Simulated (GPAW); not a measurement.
# Energy-loss spectra of Be at finite momentum

What would EELS show for Be at finite q?

Calculated with GPAW 26.7.0; DFT, PBE, plane-wave PAW (GPAW data sets), scalar-relativistic, RPA, finite momentum transfer.

Report form: the programs' logs are mostly left out.

**1. The starting structure**

It takes space group P6_3/mmc (No. 194, hexagonal). The conventional cell has a = 2.285 Å, b = 2.285 Å, c = 3.584 Å, α = 90.00°, β = 90.00°, γ = 120.00°. Nearest to Be lie 12 Be at 2.23 to 2.29 Å.

**2. Ground state**

The self-consistent density comes first; it also tells whether there is a gap, which decides the occupations and the need for a Drude term.

This step: DFT, PBE, plane-wave PAW (GPAW data sets), scalar-relativistic, ground state (GPAW 26.7.0).

Input file gs.py:

```python
from ase import Atoms
from ase.dft.bandgap import bandgap
from gpaw import GPAW, PW, FermiDirac

atoms = Atoms(['Be', 'Be'],
              cell=[[2.285300000000, 0.000000000000, 0.000000000000],
                    [-1.142650000000, 1.979127855300, 0.000000000000],
                    [0.000000000000, 0.000000000000, 3.584200000000]],
              scaled_positions=[[0.666666666700, 0.333333333300, 0.750000000000],
                                [0.333333333300, 0.666666666700, 0.250000000000]],
              pbc=[True, True, True])
atoms.calc = GPAW(mode=PW(500), xc='PBE', kpts={'size': (15, 15, 8), 'gamma': True},
                  occupations=FermiDirac(0.05), maxiter=150, txt='gs.txt')
print('energy (eV)', atoms.get_potential_energy())
print('Fermi level (eV)', atoms.calc.get_fermi_level())
print('valence electrons', atoms.calc.get_number_of_electrons())
print('gap (eV)', bandgap(atoms.calc, output=None)[0])
print('direct gap (eV)', bandgap(atoms.calc, direct=True, output=None)[0])
atoms.calc.write('gs.gpw')
```

The run is started by

```console
$ OMP_NUM_THREADS=1 python gs.py
```

Wall time 10 s (1 thread of Arm Neoverse V1, shared host); peak memory 0.13 GiB.

This step gave:

| Property | Result |
| --- | --- |
| energy | -7.398 eV |
| Fermi energy | 7.608 eV |
| electrons | 4 |

There are states at the Fermi level within the smearing, so the occupations stay smeared.

**3. Bands for the response**

At the fixed density, many empty bands are solved on the mesh of the response, since the spectrum sums over them.

This step: DFT, PBE, plane-wave PAW (GPAW data sets), scalar-relativistic, bands at fixed density (GPAW 26.7.0).

Input file nscf.py:

```python
from ase.dft.bandgap import bandgap
from gpaw import GPAW, FermiDirac

calc = GPAW('gs.gpw').fixed_density(kpts={'size': (24, 24, 13), 'gamma': True}, nbands=25, convergence={'bands': 19},
                                    occupations=FermiDirac(0.05), txt='nscf.txt')
print('gap (eV)', bandgap(calc, output=None)[0])
print('direct gap (eV)', bandgap(calc, direct=True, output=None)[0])
print('top band over the Fermi level (eV)', min(calc.get_eigenvalues(kpt=k)[18] for k in range(len(calc.get_ibz_k_points()))) - calc.get_fermi_level())
calc.write('full.gpw', mode='all')
```

The run is started by

```console
$ OMP_NUM_THREADS=1 python nscf.py
```

Elapsed: 95 s, on 1 thread; peak memory 0.28 GiB.

**4. Loss at finite momentum**

The inverse dielectric function at finite momentum is what electrons and inelastic X-rays measure.

This step: DFT, PBE, plane-wave PAW (GPAW data sets), scalar-relativistic, RPA, finite momentum transfer (GPAW 26.7.0).

Input file eels.py:

```python
import numpy as np
from gpaw.response.df import DielectricFunction

df = DielectricFunction('full.gpw', frequencies={'type': 'nonlinear', 'domega0': 0.03, 'omega2': 8},
                        ecut=60,
                        eta=0.2,
                        nbands=19,
                        txt='df.txt')
for i, q_c in enumerate([[0.0416666667, 0.0000000000, 0.0000000000], [0.0833333333, 0.0000000000, 0.0000000000], [0.1666666667, 0.0000000000, 0.0000000000], [0.2083333333, 0.0000000000, 0.0000000000], [0.2500000000, 0.0000000000, 0.0000000000], [0.2916666667, 0.0000000000, 0.0000000000], [0.3750000000, 0.0000000000, 0.0000000000]]):
    df.get_eels_spectrum(xc='RPA', q_c=np.array(q_c), filename=f'eels_{i}.csv')
```

The run is started by

```console
$ OMP_NUM_THREADS=1 python eels.py
```

Wall time 3.3 min (1 thread); peak memory 0.17 GiB.

Numbers from this step:

* centre of weight of the strongest loss peak in the window: 18.98 eV

The loss function −Im 1/ε(q,E) has structure finer than the step of the table below, so its rows give means over 1 eV, whole bins alone (the curve runs from 0 to 35.3 eV). Peaks (eV: height): q = 0.13 Å⁻¹ 19.1: 3.50; q = 0.26 Å⁻¹ 19.3: 3.45; q = 0.53 Å⁻¹ 19.6: 3.35; q = 0.66 Å⁻¹ 18.9: 3.10, 21.0: 2.82; q = 0.79 Å⁻¹ 19.0: 2.68, 20.3: 2.78.

The momentum lies along (0.87, 0.50, 0.00); shown as far as the bands summed reach, 35 eV; sum at mesh points, not converged in k. The loss function −Im 1/ε(q,E) by energy loss; means over each step:

| energy loss (eV) | q = 0.13 Å⁻¹ | q = 0.26 Å⁻¹ | q = 0.53 Å⁻¹ | q = 0.66 Å⁻¹ | q = 0.79 Å⁻¹ | q = 0.93 Å⁻¹ | q = 1.19 Å⁻¹ |
| --- | --- | --- | --- | --- | --- | --- | --- |
| 1 | 0.0157 | 0.00929 | 0.00775 | 0.00757 | 0.00764 | 0.00768 | 0.00723 |
| 2 | 0.0436 | 0.0239 | 0.0185 | 0.0188 | 0.0188 | 0.0188 | 0.0183 |
| 3 | 0.0582 | 0.0510 | 0.0300 | 0.0311 | 0.0318 | 0.0314 | 0.0286 |
| 4 | 0.0585 | 0.0587 | 0.0512 | 0.0499 | 0.0505 | 0.0483 | 0.0448 |
| 5 | 0.0586 | 0.0652 | 0.0728 | 0.0740 | 0.0748 | 0.0779 | 0.0689 |
| 6 | 0.0755 | 0.0764 | 0.0880 | 0.0950 | 0.0992 | 0.101 | 0.105 |
| 7 | 0.103 | 0.0981 | 0.0939 | 0.109 | 0.127 | 0.140 | 0.146 |
| 8 | 0.120 | 0.122 | 0.121 | 0.117 | 0.140 | 0.163 | 0.196 |
| 9 | 0.144 | 0.142 | 0.158 | 0.160 | 0.146 | 0.164 | 0.202 |
| 10 | 0.192 | 0.187 | 0.173 | 0.189 | 0.201 | 0.191 | 0.209 |
| 11 | 0.257 | 0.253 | 0.226 | 0.224 | 0.225 | 0.231 | 0.227 |
| 12 | 0.351 | 0.336 | 0.285 | 0.263 | 0.282 | 0.281 | 0.285 |
| 13 | 0.540 | 0.508 | 0.392 | 0.345 | 0.310 | 0.348 | 0.339 |
| 14 | 0.847 | 0.774 | 0.600 | 0.486 | 0.415 | 0.376 | 0.421 |
| 15 | 1.16 | 1.14 | 0.895 | 0.761 | 0.607 | 0.495 | 0.471 |
| 16 | 1.61 | 1.53 | 1.29 | 1.13 | 0.927 | 0.736 | 0.537 |
| 17 | 2.48 | 2.33 | 1.84 | 1.59 | 1.37 | 1.17 | 0.720 |
| 18 | 3.18 | 3.10 | 2.73 | 2.45 | 2.15 | 1.85 | 1.18 |
| 19 | 3.42 | 3.39 | 3.25 | 3.01 | 2.50 | 1.94 | 1.64 |
| 20 | 3.18 | 3.20 | 3.15 | 2.68 | 2.44 | 2.05 | 1.34 |
| 21 | 2.40 | 2.44 | 2.40 | 2.62 | 2.45 | 2.21 | 1.09 |
| 22 | 1.73 | 1.78 | 2.03 | 2.15 | 2.32 | 2.21 | 1.44 |
| 23 | 1.29 | 1.30 | 1.58 | 1.72 | 1.88 | 2.02 | 1.62 |
| 24 | 0.901 | 0.917 | 1.07 | 1.34 | 1.54 | 1.76 | 1.81 |
| 25 | 0.634 | 0.678 | 0.898 | 0.935 | 1.21 | 1.42 | 1.77 |
| 26 | 0.455 | 0.533 | 0.584 | 0.729 | 0.855 | 1.16 | 1.72 |
| 27 | 0.349 | 0.356 | 0.453 | 0.529 | 0.638 | 0.792 | 1.49 |
| 28 | 0.295 | 0.293 | 0.360 | 0.397 | 0.483 | 0.583 | 1.04 |
| 29 | 0.243 | 0.275 | 0.283 | 0.312 | 0.307 | 0.370 | 0.552 |
| 30 | 0.184 | 0.180 | 0.172 | 0.181 | 0.206 | 0.213 | 0.388 |
| 31 | 0.113 | 0.103 | 0.125 | 0.125 | 0.142 | 0.187 | 0.291 |
| 32 | 0.0802 | 0.0846 | 0.0916 | 0.112 | 0.119 | 0.134 | 0.211 |
| 33 | 0.0588 | 0.0603 | 0.0724 | 0.0835 | 0.102 | 0.120 | 0.175 |
| 34 | 0.0511 | 0.0519 | 0.0616 | 0.0690 | 0.0789 | 0.0936 | 0.145 |

**5. Loss with ALDA**

ALDA on top of RPA lets exchange and correlation respond too.

This step: DFT, PBE, plane-wave PAW (GPAW data sets), scalar-relativistic, linear-response TDDFT with the ALDA kernel, finite momentum transfer (GPAW 26.7.0).

eels.py, as its differences from that of step 4:

```diff
@@ -9,2 +9,2 @@
 for i, q_c in enumerate([[0.0416666667, 0.0000000000, 0.0000000000], [0.0833333333, 0.0000000000, 0.0000000000], [0.1666666667, 0.0000000000, 0.0000000000], [0.2083333333, 0.0000000000, 0.0000000000], [0.2500000000, 0.0000000000, 0.0000000000], [0.2916666667, 0.0000000000, 0.0000000000], [0.3750000000, 0.0000000000, 0.0000000000]]):
-    df.get_eels_spectrum(xc='RPA', q_c=np.array(q_c), filename=f'eels_{i}.csv')
+    df.get_eels_spectrum(xc='ALDA', q_c=np.array(q_c), filename=f'eels_{i}.csv')
```

The run is started by

```console
$ OMP_NUM_THREADS=1 python eels.py
```

The job ended after 3.3 min (1 thread; peak memory 0.18 GiB).

This step gave:

- centre of weight of the strongest loss peak in the window: 19.08 eV

The loss function −Im 1/ε(q,E) has structure finer than the step of the table below, so its rows give means over 2 eV, whole bins alone (the curve runs from 0 to 35.3 eV). Peaks (eV: height): q = 0.13 Å⁻¹ 19.1: 3.79; q = 0.26 Å⁻¹ 19.3: 3.77; q = 0.53 Å⁻¹ 19.4: 3.63; q = 0.66 Å⁻¹ 18.9: 3.41, 20.8: 2.95; q = 0.79 Å⁻¹ 19.0: 2.97, 20.3: 3.01.

The momentum lies along (0.87, 0.50, 0.00); shown as far as the bands summed reach, 35 eV; sum at mesh points, not converged in k. The loss function −Im 1/ε(q,E) by energy loss; means over each step:

| energy loss (eV) | q = 0.13 Å⁻¹ | q = 0.26 Å⁻¹ | q = 0.53 Å⁻¹ | q = 0.66 Å⁻¹ | q = 0.79 Å⁻¹ | q = 0.93 Å⁻¹ | q = 1.19 Å⁻¹ |
| --- | --- | --- | --- | --- | --- | --- | --- |
| 2 | 0.0415 | 0.0260 | 0.0188 | 0.0193 | 0.0202 | 0.0206 | 0.0205 |
| 4 | 0.0566 | 0.0588 | 0.0527 | 0.0532 | 0.0556 | 0.0565 | 0.0530 |
| 6 | 0.0755 | 0.0766 | 0.0886 | 0.0986 | 0.108 | 0.114 | 0.123 |
| 8 | 0.118 | 0.119 | 0.128 | 0.131 | 0.150 | 0.179 | 0.220 |
| 10 | 0.188 | 0.187 | 0.183 | 0.202 | 0.209 | 0.215 | 0.247 |
| 12 | 0.355 | 0.341 | 0.301 | 0.283 | 0.299 | 0.318 | 0.339 |
| 14 | 0.803 | 0.756 | 0.618 | 0.542 | 0.462 | 0.437 | 0.494 |
| 16 | 1.60 | 1.54 | 1.34 | 1.19 | 1.05 | 0.885 | 0.658 |
| 18 | 3.21 | 3.14 | 2.84 | 2.64 | 2.36 | 2.06 | 1.47 |
| 20 | 3.36 | 3.37 | 3.24 | 2.95 | 2.67 | 2.23 | 1.52 |
| 22 | 1.79 | 1.79 | 1.95 | 2.09 | 2.17 | 2.22 | 1.62 |
| 24 | 0.830 | 0.842 | 1.02 | 1.20 | 1.35 | 1.54 | 1.74 |
| 26 | 0.410 | 0.467 | 0.534 | 0.635 | 0.740 | 0.947 | 1.44 |
| 28 | 0.262 | 0.267 | 0.326 | 0.348 | 0.415 | 0.484 | 0.787 |
| 30 | 0.156 | 0.158 | 0.165 | 0.176 | 0.192 | 0.208 | 0.338 |
| 32 | 0.0796 | 0.0794 | 0.0912 | 0.104 | 0.117 | 0.136 | 0.197 |
| 34 | 0.0504 | 0.0516 | 0.0619 | 0.0691 | 0.0795 | 0.0935 | 0.141 |

The centre of weight of the strongest loss peak goes from 19.0 to 19.1 eV, at about the same cost with the bands' step included (this step alone took 3.3 min, against 3.3 min).

**6. What came out**

```json
{
  "centre of weight of the strongest loss peak in the window (loss at finite momentum, q = 0.13 per Å)": "19.0 eV",
  "centre of weight of the strongest loss peak in the window (loss with ALDA, q = 0.13 per Å)": "19.1 eV"
}
```

The centre of weight of the loss peak changes by under 1 % in “loss with ALDA”. At q = 0.13 Å⁻¹ the loss function has distinct maxima near 19.1 eV. Loss with ALDA: the centre of weight of the main loss peak, taken over the points above half height, moves from 19.1 eV at q = 0.13 Å⁻¹ to 20.0 eV at 0.79 Å⁻¹. Heights and fine structure depend on the k-mesh and the broadening typed. The window ends at 35 eV, and stronger loss can lie above it. 

[Machine, clock and banner lines and Python warnings are left out of the logs.]

[Logs are printed without paths, hosts, clocks, repeated set-up lines and the standing remarks that a program may print on its own settings, such as how far it seeks lower states.]

[Hosts, paths, dates, database ids (printed as entryN), source tags and the programs' standing remarks are cut or masked in the printed files.]
